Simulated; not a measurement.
# WO3 (P4/ncc): G0W0 under other settings

A base run on WO3 (P4/ncc), then changed inputs.

Program: an electronic-structure code. Level of theory: G0W0 on PBEsol, plane waves, PAW. Results are calculated unless marked as measured.

Report form: the programs' logs are mostly left out.

### Step 1. Starting point

It takes space group P4/ncc (No. 130, tetragonal). The conventional cell has a = 5.288 Å, b = 5.288 Å, c = 7.863 Å, α = 90.00°, β = 90.00°, γ = 90.00°. W has 6 O at 1.76 to 2.18 Å nearest. Nearest to O lie 2 W at 1.90 Å. O has 2 W at 1.76 to 2.18 Å nearest. Farther neighbours and most contacts between anions are not listed.

Geometry: measured cell, ions relaxed with PBEsol. The runs that relaxed it are not among those shown. Spin-orbit coupling is left out unless a step names it. The default PAW set here is soft_2. Its files were made with PBE.

### Step 2. The base run: 2×2×2 mesh, 469 empty bands, screening to 96 eV

G0W0 replaces the xc potential by the self-energy, built once from these orbitals. Only a window of levels is corrected, while the sums run over the empty bands that the input names.

The input, input.yaml:

```yaml
crystal:
  lattice:
    - [5.2885, 0.0, 0.0]
    - [0.0, 5.2885, 0.0]
    - [0.0, 0.0, 7.8626]
  atoms:
    - { symbol: W, position: [0.5, 0.0, 0.282010895] }
    - { symbol: W, position: [0.0, 0.5, 0.217989105] }
    - { symbol: W, position: [0.0, 0.5, 0.717989105] }
    - { symbol: W, position: [0.5, 0.0, 0.782010895] }
    - { symbol: O, position: [0.2211397811, 0.7788602189, 0.25] }
    - { symbol: O, position: [0.7211397811, 0.7211397811, 0.25] }
    - { symbol: O, position: [0.7788602189, 0.2211397811, 0.25] }
    - { symbol: O, position: [0.2788602189, 0.2788602189, 0.25] }
    - { symbol: O, position: [0.2788602189, 0.7211397811, 0.75] }
    - { symbol: O, position: [0.7788602189, 0.7788602189, 0.75] }
    - { symbol: O, position: [0.7211397811, 0.2788602189, 0.75] }
    - { symbol: O, position: [0.2211397811, 0.2211397811, 0.75] }
    - { symbol: O, position: [0.5, 0.0, 0.0052932372] }
    - { symbol: O, position: [0.0, 0.5, 0.4947067628] }
    - { symbol: O, position: [0.0, 0.5, 0.9947067628] }
    - { symbol: O, position: [0.5, 0.0, 0.5052932372] }
kpoints:
  mp_grid: { grid: [2, 2, 2] }
hamiltonian:
  xc: pbesol
scf:
  occupations: { method: fixed }
gw:
  n_empty_bands: 469
  ecut_chi: 96
  qp_bands: [v4, c4]
  qp_kpoints: band_edges
  screening: { model: contour_deformation }
```

Run with:

```console
> dft run input.yaml --threads 3 --pin off --max-ram 92160MiB --backend cuda --events-out ev --progress --plain --runs-dir out --devices 1 --max-vram 13GiB  # rebuilt from the run's record
```

Run time: 16 s. Hardware: 1 × NVIDIA H100 80GB HBM3 (shared by 6 runs) with 3 threads of AMD EPYC 7R13 (Zen 3), shared host; peak memory 1.6 GiB.

This step gave:

```yaml
bands_summed: 533
rpa_eps_infinity_on_this_mesh_eigenvalues: 5.132, 19.33, 19.33
plane_waves_in_the_screening_matrix: 485
q_points_in_the_mesh: 8
g0w0_gap_on_the_mesh: 1.484 eV
k_of_the_valence_top: 0, 0, -0.5
k_of_the_conduction_bottom: 0, 0, 0
starting_gap_on_the_mesh: 0.7042 eV
z_at_the_valence_top: 0.6832
z_at_the_conduction_bottom: 0.7450
least_direct_g0w0_gap_on_the_computed_points: 1.485 eV
```

The gap on the mesh goes from 0.70 eV to 1.48 eV, a correction of +0.78 eV. Between the two edge states, bare exchange in place of the xc potential would open the gap by 10.54 eV, and correlation takes back 9.76 eV.

### Step 3. Variant: guard bands

input.yaml, as its differences from that of step 2:

```diff
@@ -29,4 +29,4 @@
 gw:
-  n_empty_bands: 469
-  ecut_chi: 96
+  n_empty_bands: 357
+  ecut_chi: 80
   qp_bands: [v4, c4]
@@ -34 +34,2 @@
   screening: { model: contour_deformation }
+  n_guard_bands: 0
```

Wall time 13 s (1 × NVIDIA H100 80GB HBM3 (shared by 6 runs) with 3 threads); peak memory 1.4 GiB.

The G0W0 gap on the mesh is 1.501 eV.

Against the base:

```tsv
setting	base	variant
empty bands	469	357
screening cutoff (eV)	96	80
n guard bands	-	0
```

```tsv
quantity	variant	base
starting gap on the mesh	0.704	0.704
G0W0 gap on the mesh	1.501	1.484
least direct G0W0 gap on the computed points	1.502	1.485
Z at the valence top	0.685	0.683
Z at the conduction bottom	0.746	0.745
```

### Step 4. Variant: accuracy level

input.yaml, as its differences from that of step 3:

```diff
@@ -29,4 +29,4 @@
 gw:
-  n_empty_bands: 357
-  ecut_chi: 80
+  n_empty_bands: 499
+  ecut_chi: 100
   qp_bands: [v4, c4]
@@ -34,2 +34,2 @@
   screening: { model: contour_deformation }
-  n_guard_bands: 0
+accuracy: high
```

Elapsed: 16 s, on 1 × NVIDIA H100 80GB HBM3 (shared by 6 runs) with 3 threads; peak memory 1.7 GiB; 28 s of CPU time.

The G0W0 gap on the mesh is 1.487 eV.

Against the base:

```tsv
setting	base	variant
empty bands	469	499
screening cutoff (eV)	96	100
accuracy	-	high
```

```tsv
quantity	variant	base
starting gap on the mesh	0.704	0.704
G0W0 gap on the mesh	1.487	1.484
least direct G0W0 gap on the computed points	1.488	1.485
Z at the valence top	0.683	0.683
Z at the conduction bottom	0.745	0.745
```

### Step 5. Outcome

```yaml
base: 1.48 eV, 16 s
guard_bands: 1.50 eV, 13 s
accuracy_level: 1.49 eV, 16 s
```

Guard bands: the gap moves by +0.02 eV. The variant differs from the base in empty bands, screening cutoff and n guard bands together, so the change can't be laid to one of them. Accuracy level: the gap moves by +0.003 eV. The variant differs from the base in empty bands, screening cutoff and accuracy together, so the change can't be laid to one of them. All runs here use a coarse mesh and modest cutoffs; they test settings and are not final values. The 2×2×2 mesh is coarse for this cell (its supercell is 11 Å along the shortest edge). The RPA ε∞ on it, from the PBEsol start, is 5.13 and 19.33; such meshes misread the long-range screening, most where the gap is narrow. The many-body steps are scalar-relativistic: spin-orbit coupling is not in them.

[Paths, hosts, dates, memory and timing lines, banners, echoed tables and standing remarks are left out of the program output.]

[Logs are printed without paths, hosts, clocks, repeated set-up lines and the standing remarks that a program may print on its own settings, such as how far it seeks lower states.]

[Runs of the session that timed out or met a known fault of the program may be left out.]

[Cells called generated may have been cut or substituted from an entry of the Crystallography Open Database or the Materials Project.]

[Hosts, paths, dates, database ids (printed as entryN), source tags and the programs' standing remarks are cut or masked in the printed files.]
